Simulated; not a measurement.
# SiC (F-43m): V_C, q = +2

One charge state (+2) of a vacancy in SiC (F-43m), run in a cell of 54 host atoms with 1 C taken out.

Calculated with an electronic-structure code; plane-wave PAW DFT, r2SCAN; relaxation and single points of a defect supercell at fixed charge in a uniform background.

### 1. Set-up

The cell holds 53 atoms: 27 Si and 26 C. Its edges and angles: a = 9.242 Å, b = 9.242 Å, c = 9.242 Å, α = 60.0°, β = 60.0°, γ = 60.0°. It derives from SiC (space group F-43m). Nearest the centre at fractional (0.417, 0.417, 0.417): Si28 at 1.89 Å, Si32 at 1.89 Å, Si44 at 1.89 Å, Si27 at 1.89 Å, C33 at 3.08 Å, C45 at 3.08 Å, C29 at 3.08 Å, C16 at 3.08 Å. The cell carries charge +2.

Screening for the image-charge correction: ε∞ = 7.01, ε0 = 10.34, computed on the host (DFPT, PBEsol, on the LDA cell), and a cell off the functional's own equilibrium shifts the ionic part.

The cell's shortest repeat is 9.2 Å.

### 2. Relaxation, r2SCAN

Each atom starts 0.05 Å or so off its site in a random direction: a symmetric start keeps its symmetry, and would miss off-centre moves and Jahn–Teller distortions. Forces are taken on a 2×2×2 shifted mesh. The cell holds 2 electrons fewer than the neutral one, with a uniform background that keeps it neutral on the whole.

Contents of qp2.relax/input.yaml:

```yaml
crystal:
  lattice:
    - [0.0, 6.53484224, 6.53484224]
    - [6.53484224, 0.0, 6.53484224]
    - [6.53484224, 6.53484224, 0.0]
  atoms:
    - { symbol: Si, position: [0.0, 0.0, 0.0] }
    - { symbol: C, position: [0.08333333, 0.08333333, 0.08333333] }
    - { symbol: Si, position: [0.0, 0.0, 0.33333333] }
    - { symbol: C, position: [0.08333333, 0.08333333, 0.41666667] }
    - { symbol: Si, position: [0.0, 0.0, 0.66666667] }
    - { symbol: C, position: [0.08333333, 0.08333333, 0.75] }
    - { symbol: Si, position: [0.0, 0.33333333, 0.0] }
    - { symbol: C, position: [0.08333333, 0.41666667, 0.08333333] }
    - { symbol: Si, position: [0.0, 0.33333333, 0.33333333] }
    - { symbol: C, position: [0.08333333, 0.41666667, 0.41666667] }
    - { symbol: Si, position: [0.0, 0.33333333, 0.66666667] }
    - { symbol: C, position: [0.08333333, 0.41666667, 0.75] }
    - { symbol: Si, position: [0.0, 0.66666667, 0.0] }
    - { symbol: C, position: [0.08333333, 0.75, 0.08333333] }
    - { symbol: Si, position: [0.0, 0.66666667, 0.33333333] }
    - { symbol: C, position: [0.08333333, 0.75, 0.41666667] }
    - { symbol: Si, position: [0.0, 0.66666667, 0.66666667] }
    - { symbol: C, position: [0.08333333, 0.75, 0.75] }
    - { symbol: Si, position: [0.33333333, 0.0, 0.0] }
    - { symbol: C, position: [0.41666667, 0.08333333, 0.08333333] }
    - { symbol: Si, position: [0.33333333, 0.0, 0.33333333] }
    - { symbol: C, position: [0.41666667, 0.08333333, 0.41666667] }
    - { symbol: Si, position: [0.33333333, 0.0, 0.66666667] }
    - { symbol: C, position: [0.41666667, 0.08333333, 0.75] }
    - { symbol: Si, position: [0.33333333, 0.33333333, 0.0] }
    - { symbol: C, position: [0.41666667, 0.41666667, 0.08333333] }
    - { symbol: Si, position: [0.33333333, 0.33333333, 0.33333333] }
    - { symbol: Si, position: [0.33333333, 0.33333333, 0.66666667] }
    - { symbol: C, position: [0.41666667, 0.41666667, 0.75] }
    - { symbol: Si, position: [0.33333333, 0.66666667, 0.0] }
    - { symbol: C, position: [0.41666667, 0.75, 0.08333333] }
    - { symbol: Si, position: [0.33333333, 0.66666667, 0.33333333] }
    - { symbol: C, position: [0.41666667, 0.75, 0.41666667] }
    - { symbol: Si, position: [0.33333333, 0.66666667, 0.66666667] }
    - { symbol: C, position: [0.41666667, 0.75, 0.75] }
    - { symbol: Si, position: [0.66666667, 0.0, 0.0] }
    - { symbol: C, position: [0.75, 0.08333333, 0.08333333] }
    - { symbol: Si, position: [0.66666667, 0.0, 0.33333333] }
    - { symbol: C, position: [0.75, 0.08333333, 0.41666667] }
    - { symbol: Si, position: [0.66666667, 0.0, 0.66666667] }
    - { symbol: C, position: [0.75, 0.08333333, 0.75] }
    - { symbol: Si, position: [0.66666667, 0.33333333, 0.0] }
    - { symbol: C, position: [0.75, 0.41666667, 0.08333333] }
    - { symbol: Si, position: [0.66666667, 0.33333333, 0.33333333] }
    - { symbol: C, position: [0.75, 0.41666667, 0.41666667] }
    - { symbol: Si, position: [0.66666667, 0.33333333, 0.66666667] }
    - { symbol: C, position: [0.75, 0.41666667, 0.75] }
    - { symbol: Si, position: [0.66666667, 0.66666667, 0.0] }
    - { symbol: C, position: [0.75, 0.75, 0.08333333] }
    - { symbol: Si, position: [0.66666667, 0.66666667, 0.33333333] }
    - { symbol: C, position: [0.75, 0.75, 0.41666667] }
    - { symbol: Si, position: [0.66666667, 0.66666667, 0.66666667] }
    - { symbol: C, position: [0.75, 0.75, 0.75] }
  host:
    repeats: [3, 3, 3]
    atoms:
      - { symbol: Si, position: [0.0, 0.0, 0.0] }
      - { symbol: C, position: [0.25, 0.25, 0.25] }
total_charge: 2
basis:
  ecutwfc: 500
  xc_grid: 2
hamiltonian:
  xc: r2scan
kpoints:
  mp_grid: { grid: [2, 2, 2], shift: [0.5, 0.5, 0.5] }
scf:
  occupations: { method: fixed }
  max_iter: 100
output:
  forces: true
  charged_corrections:
    epsilon: 7.01
    static_epsilon: 10.34
    defect_position: [0.416667, 0.416667, 0.416667]
relax:
  f_tol: 0.02
  max_steps: 80
  random_displacement: { amplitude: 0.05, seed: 216 }
checkpoint:
  write: "../qp2.relax.run"
  compress: false
  write_wavefunctions: true
  write_every: 100000
```

On the command line:

```console
$ dft run input.yaml --threads 4 --pin off --max-ram 7536MiB --backend cpu --events-out ev --progress --plain --runs-dir out
```

Numbers of over 12 decimals in the logs are rounded to 6 here.

The program printed:

```text
[... repeated set-up lines and file paths are left out, and long positions are rounded to six places ...]
Engine: dft, aarch64-unknown-linux-gnu
Pseudopotentials: kind: paw
Pseudopotential: Si, paw, valence charge 4, recommended cutoff 500 eV (meta_gga), Si.paw
Pseudopotential: C, paw, valence charge 4, recommended cutoff 500 eV (meta_gga), C.paw
Functional definition: r2SCAN
  parameter k0 = 0.174
  parameter k1 = 0.065
  parameter a1 = 4.9479
  exchange = r2scan_x(k0 = k0, k1 = k1, a1 = a1)
  correlation = r2scan_c
Crystal: 53 atoms, lattice volume = 558.130 Å³
Basis set: ecut = 500 eV, 14163 PW (Γ), exchange–correlation on 144×144×144 points (8 copies of the dense FFT grid, shifted against one another)
Bands: 158, of which v1, the nominal top of the filled ones, is band 105 counted from 1 (104 counted from 0)
Symmetry: 1 space group operations
k-points: 4 of 8 (time reversal used)
Non-local potential: Si, projectors of the file, l = 0: 2, l = 1: 2, l = 2: 2
Non-local potential: C, projectors of the file, l = 0: 2, l = 1: 2, l = 2: 1
PAW form: soft (Blöchl's): semilocal exchange-correlation on the pseudo side does not see the compensation charge
PAW frozen core: Si, regenerated for the run's functional (the file was generated under x = pbe(κ = 0.804, μ = 0.219515), c = pbe(β = 0.066725))
PAW frozen core: C, regenerated for the run's functional (the file was generated under x = pbe(κ = 0.804, μ = 0.219515), c = pbe(β = 0.066725))
PAW one-centre angular grid: Si, 302 points (default); XC on 160 Gauss nodes
PAW one-centre angular grid: C, 302 points (default); XC on 239 of its mesh's 2573 points in the sphere
Initial density: superposition of atomic densities (neutral atoms scaled as one to the charged cell's electrons: chi_scale 0, normalization atom), corrected by the library's trained network
Initial wavefunctions: pseudopotential atomic-orbital guess
Functional: x = r2scan, c = r2scan; τ floored in thin density (d = 2e-4 eV/Å³)
SCF iter   1: F=—  HF=-23828.856290 eV  |F-HF|=—  |Δ(HF+E_count)|=         —  Δρ=1.27e-2  dr2=3.48e0  dr2_τ=5.24e0  ethr=1.77e-3  ⟨swp⟩=4.2  Hψ=2230  notcnv=0  defer=200
preconditioner: auto → Resta (q_TF=auto, 2.318 Å⁻¹)  ε∞=4.3  [insulator: Δε(μ)=1.964 eV  Ē_g=12.622 eV  n_scr=112 (ndim 8)  ℏωp=22.8 eV  f_vac=0.000  ε∞_Penn≈4.3]
SCF iter   2: F=—  HF=-23829.169144 eV  |F-HF|=—  |Δ(HF+E_count)|=   3.13e-1  Δρ=6.70e-3  dr2=5.82e-1  dr2_τ=1.00e-2  ethr=1.66e-3  ⟨swp⟩=3.8  Hψ=1011  notcnv=0  defer=204
SCF iter   3: F=—  HF=-23829.039729 eV  |F-HF|=—  |Δ(HF+E_count)|=   1.29e-1  Δρ=2.05e-3  dr2=2.36e-2  dr2_τ=1.01e-3  ethr=2.77e-4  ⟨swp⟩=3.0  Hψ=773  notcnv=0  defer=204
SCF iter   4: F=—  HF=-23829.038248 eV  |F-HF|=—  |Δ(HF+E_count)|=   1.48e-3  Δρ=3.92e-4  dr2=9.66e-4  dr2_τ=4.57e-5  ethr=1.12e-5  ⟨swp⟩=3.0  Hψ=786  notcnv=0  defer=204
SCF iter   5: F=—  HF=-23829.038290 eV  |F-HF|=—  |Δ(HF+E_count)|=   4.19e-5  Δρ=1.07e-4  dr2=7.31e-5  dr2_τ=7.08e-6  ethr=4.60e-7  ⟨swp⟩=2.0  Hψ=1043  notcnv=0  defer=204
SCF iter   6: F=-23829.038299 eV  HF=-23829.038302 eV  |F-HF|=2.84e-6  |Δ(HF+E_count)|=   1.17e-5  Δρ=3.09e-5  dr2=6.20e-6  dr2_τ=6.01e-7  ethr=4.76e-9  ⟨swp⟩=4.0  Hψ=1908  notcnv=0
SCF 1 converged in 6 iterations: F = -23829.038299 eV  dr2 = 6.20e-6
  greatest PAW one-centre occupation: 0.668 electrons in one spin orbital (limit 2), on the C atom at site 30 (counted from 0), in its partial waves of l = 0
relax step   1: F+E_penalty+E_count = -23829.03829905 eV  Δ(F+E_penalty+E_count) = +0.000e0 eV  max|allowed force component| = 2.421e0 eV/Å  Δτ_max = 0.0000 Å  (6 SCF iters, dr2 threshold 1.00e-5 eV, accepted)
[... the SCF cycles and remarks between the steps are left out from here to the last step ...]
relax step   2: F+E_penalty+E_count = -23830.81168481 eV  Δ(F+E_penalty+E_count) = -1.773e0 eV  max|allowed force component| = 1.413e0 eV/Å  Δτ_max = 0.1843 Å  (6 SCF iters, dr2 threshold 1.00e-4 eV, accepted)
relax step   3: F+E_penalty+E_count = -23831.37786897 eV  Δ(F+E_penalty+E_count) = -5.662e-1 eV  max|allowed force component| = 9.249e-2 eV/Å  Δτ_max = 0.0479 Å  (5 SCF iters, dr2 threshold 1.00e-4 eV, accepted)
relax step   4: F+E_penalty+E_count = -23831.38041762 eV  Δ(F+E_penalty+E_count) = -2.549e-3 eV  max|allowed force component| = 2.547e-2 eV/Å  Δτ_max = 0.0170 Å  (4 SCF iters, dr2 threshold 5.35e-7 eV, accepted)
SCF iter   1: F=—  HF=-23831.380798 eV  |F-HF|=—  |Δ(HF+E_count)|=         —  Δρ=1.36e-4  dr2=1.11e-4  dr2_τ=4.37e-5  ethr=7.12e-7  ⟨swp⟩=4.8  Hψ=1262  notcnv=0  defer=203
SCF iter   2: F=—  HF=-23831.380827 eV  |F-HF|=—  |Δ(HF+E_count)|=   2.91e-5  Δρ=7.19e-5  dr2=2.54e-5  dr2_τ=3.23e-7  ethr=5.29e-8  ⟨swp⟩=2.8  Hψ=970  notcnv=0  defer=202
SCF iter   3: F=—  HF=-23831.380580 eV  |F-HF|=—  |Δ(HF+E_count)|=   2.47e-4  Δρ=1.34e-5  dr2=7.13e-7  dr2_τ=6.45e-8  ethr=1.21e-8  ⟨swp⟩=2.0  Hψ=752  notcnv=0  defer=194
SCF iter   4: F=-23831.380580 eV  HF=-23831.380580 eV  |F-HF|=1.70e-8  |Δ(HF+E_count)|=   4.28e-7  Δρ=3.11e-6  dr2=4.87e-8  dr2_τ=4.25e-9  ethr=4.76e-11  ⟨swp⟩=5.0  Hψ=2102  notcnv=0
SCF 5 converged in 4 iterations: F = -23831.380580 eV  dr2 = 4.87e-8
relax step   5: F+E_penalty+E_count = -23831.38058023 eV  Δ(F+E_penalty+E_count) = -1.626e-4 eV  max|allowed force component| = 6.420e-3 eV/Å  Δτ_max = 0.0041 Å  (4 SCF iters, accepted)
NSCF: frozen V_eff on 4 k-points
the band table was solved once a step of the walk had ended and its energy, with any forces and stress, was formed, with the checks that follow a solve (3720 applications of the Hamiltonian). They found nothing against the state; [...]
iter 1 solved again at ethr=2.33e-11 eV; its pass at ethr=3.10e-3 eV (dr2=4.88e-8 eV) is discarded
SCF iter   1: F=—  HF=-23831.380580 eV  |F-HF|=—  |Δ(HF+E_count)|=         —  Δρ=3.11e-6  dr2=4.87e-8  dr2_τ=4.25e-9  ethr=2.33e-11  ⟨swp⟩=1.0  Hψ=1760  notcnv=0
SCF iter   2: F=-23831.380580 eV  HF=-23831.380580 eV  |F-HF|=1.13e-8  |Δ(HF+E_count)|=   1.47e-8  Δρ=1.88e-6  dr2=1.69e-8  dr2_τ=3.53e-10  ethr=2.32e-11  ⟨swp⟩=3.0  Hψ=1470  notcnv=0
SCF 6 converged in 2 iterations: F = -23831.380580 eV  dr2 = 1.69e-8
NSCF: frozen V_eff on 4 k-points
the band table was solved once a step of the walk had ended and its energy, with any forces and stress, was formed, with the checks that follow a solve (2327 applications of the Hamiltonian). They found nothing against the state; [...]
SCF converged after 2 iterations
Free energy (F): -23831.380580 eV
Harris-Foulkes:  -23831.380580 eV  (|F-HF|=1.13e-8)
Internal energy: -23831.380580 eV  (E = F + TS)
E sigma→0 (E₀):  -23831.380580 eV
Fermi energy:    9.001967 eV
--- Per-component energies (eV) ---
  E_band       = 635.286945
  E_kinetic    = 3537.995508
  E_local      = -2910.679093  (includes V_loc(G=0)·N_el)
  E_nonlocal   = 1326.757029
  E_hartree    = 937.095649
  E_xc         = -2662.650377
  E_vxc        = -3100.737342  (∫ρ·V_xc dr)
  E_paw        = -16644.592651  (= ΣΔE_a)
  E_vpaw       = -237.576432  (= ΣTr[D̂ρ^β])
  E_aug_tail   = 0.000218  (compensation charges beyond the density's cutoff)
  E_vtau       = 145.336109  (kinetic-family band-sum trace: ∫τ·v_τ [+ j·A + Jᵃ·Aᵃ] dr)
  E_ewald      = -7412.599056
  E_core_change = -2.707808  (= ΣΔE_core)
  E_smearing   = -0.000000  (= −TS)
  E_closure    = -0.000000  (closes the sum)
  E_deformation_potential = 35.742846  (in the stress; not in F)
  Σ components = -23831.380580   (vs F -23831.380580, Δ=0.00e0)
--- Forces (eV/Å), atoms counted from 1 ---
  atom   1  Si    -0.00005187     0.00008456     0.00001430
  atom   2  C      0.00011961     0.00020050     0.00008379
  [... 9 atoms left out ...]
  atom  12  C      0.00124565    -0.00020501     0.00027914
  [... 13 atoms left out ...]
  atom  26  C      0.00098318     0.00043761    -0.00531357
  atom  27  Si    -0.00015866    -0.00171565     0.00001547
  atom  28  Si     0.00136574     0.00079772     0.00041227
  atom  29  C      0.00009599    -0.00017233    -0.00489247
  [... 1 atom left out ...]
  atom  31  C      0.00329325     0.00173673    -0.00047189
  atom  32  Si     0.00072724    -0.00001458     0.00076898
  atom  33  C     -0.00156460    -0.00395402    -0.00027662
  [... 10 atoms left out ...]
  atom  44  Si     0.00039371    -0.00059451     0.00231271
  atom  45  C     -0.00408371    -0.00133607    -0.00001400
  [... 8 atoms left out ...]
  max |Σ_I F_I| component: 8.41e-4 eV/Å
--- Charged-cell corrections in eV (Makov–Payne, q = +2.000 e, ε = 10.340) ---
  F (periodic)     = -23831.380580  (uncorrected; the corrections below are reported, never added to it)
  E_corr1          = +0.977063  (monopole, q²α_M/2εL)
  F Makov-Payne    = -23830.403518  (F + E_corr1; no measured alignment; for a localised charge, not one spread in a band: unchecked)
  no potential alignment in this run, which stands beside a crystal: run the host's input off dft write-host-input, and read the two finished runs by dft place-levels (neither reads a slab, a wire or a sheet, whose cell leaves a vacuum)
--- Band table (eV) ---
  k-point 0: bands = ["-6.7617", "-5.6895", "-5.0646", "-5.0645", [... 150 left out ...] "17.7601", "17.7601", "17.7797", "17.8818"]
  k-point 1: bands = ["-6.4021", "-6.0364", "-5.6653", "-5.3875", [... 150 left out ...] "17.7130", "17.7433", "17.8296", "17.8870"]
  [... further k-points left out ...]
--- Relaxed structure (5 steps of the walk, 5 accepted, 0 SCFs on fresh bases) ---
  F+E_penalty+E_count = -23831.38058023 eV   max|allowed force component| = 6.420e-3 eV/Å
  atoms:
    - { symbol: Si, position: [3.5729672032547364e-5, -0.000527, -0.000598] }
    - { symbol: C, position: [0.083627, 0.083052, 0.083010] }
    [... 9 atoms left out ...]
    - { symbol: C, position: [0.083404, 0.417508, 0.748031] }
    [... 13 atoms left out ...]
    - { symbol: C, position: [0.418120, 0.417554, 0.082749] }
    - { symbol: Si, position: [0.328113, 0.327555, 0.327440] }
    - { symbol: Si, position: [0.327848, 0.327293, 0.683955] }
    - { symbol: C, position: [0.418177, 0.417607, 0.747899] }
    [... 1 atom left out ...]
    - { symbol: C, position: [0.418095, 0.748091, 0.082737] }
    - { symbol: Si, position: [0.327879, 0.683995, 0.327202] }
    - { symbol: C, position: [0.418175, 0.747961, 0.417540] }
    [... 10 atoms left out ...]
    - { symbol: Si, position: [0.684573, 0.327308, 0.327203] }
    - { symbol: C, position: [0.748535, 0.417604, 0.417541] }
    [... 8 atoms left out ...]
```

Wall time 1.9 min (4 threads of Arm Neoverse V1, shared host); peak memory 2.7 GiB; 7.6 min of CPU time.

The steps of the relaxation:

```csv
step,energy less that of the first step (eV),largest force component (eV/Å)
1,0.0000,2.4206
2,-1.7734,1.4133
3,-2.3396,0.0925
4,-2.3421,0.0255
5,-2.3423,0.0064
```

The atoms that moved most (Å, from the sites as typed, ahead of the random displacement, the mean shift of all atoms taken out):

```csv
atom,dx,dy,dz,length
Si28,0.076,0.076,-0.077,0.132
Si44,-0.077,0.076,0.076,0.132
Si32,0.076,-0.077,0.076,0.132
Si27,-0.073,-0.074,-0.073,0.127
Si46,-0.002,0.018,-0.002,0.018
Si34,0.018,-0.002,-0.002,0.018
Si50,-0.002,-0.002,0.018,0.018
Si42,-0.017,0.002,-0.002,0.018
```

The largest force component ends at 0.0064 eV/Å, within the tolerance of 0.02 eV/Å. The energy fell by 2.34 eV, counted from the randomly displaced start.

Neighbours of the ideal centre at the end:

```csv
atom,distance (Å)
Si27,2.014
Si28,2.017
Si32,2.017
Si44,2.022
C12,3.071
C16,3.071
C10,3.072
C29,3.073
C33,3.073
C24,3.074
C31,3.075
C22,3.075
C26,3.075
C45,3.075
C39,3.077
C43,3.077
```

(Part 1 of 2 ends here.)

[Logs are printed without paths, hosts, clocks, repeated set-up lines and the standing remarks that a program may print on its own settings, such as how far it seeks lower states.]

[Hosts, paths, dates, database ids (printed as entryN), source tags and the programs' standing remarks are cut or masked in the printed files.]

[A defect's name tells the site on which it was built; relaxed atoms can leave that site.]

[For some hosts the program warned that the k-mesh of the response run may be too coarse for force constants and the static dielectric constant; such warnings are not shown here.]
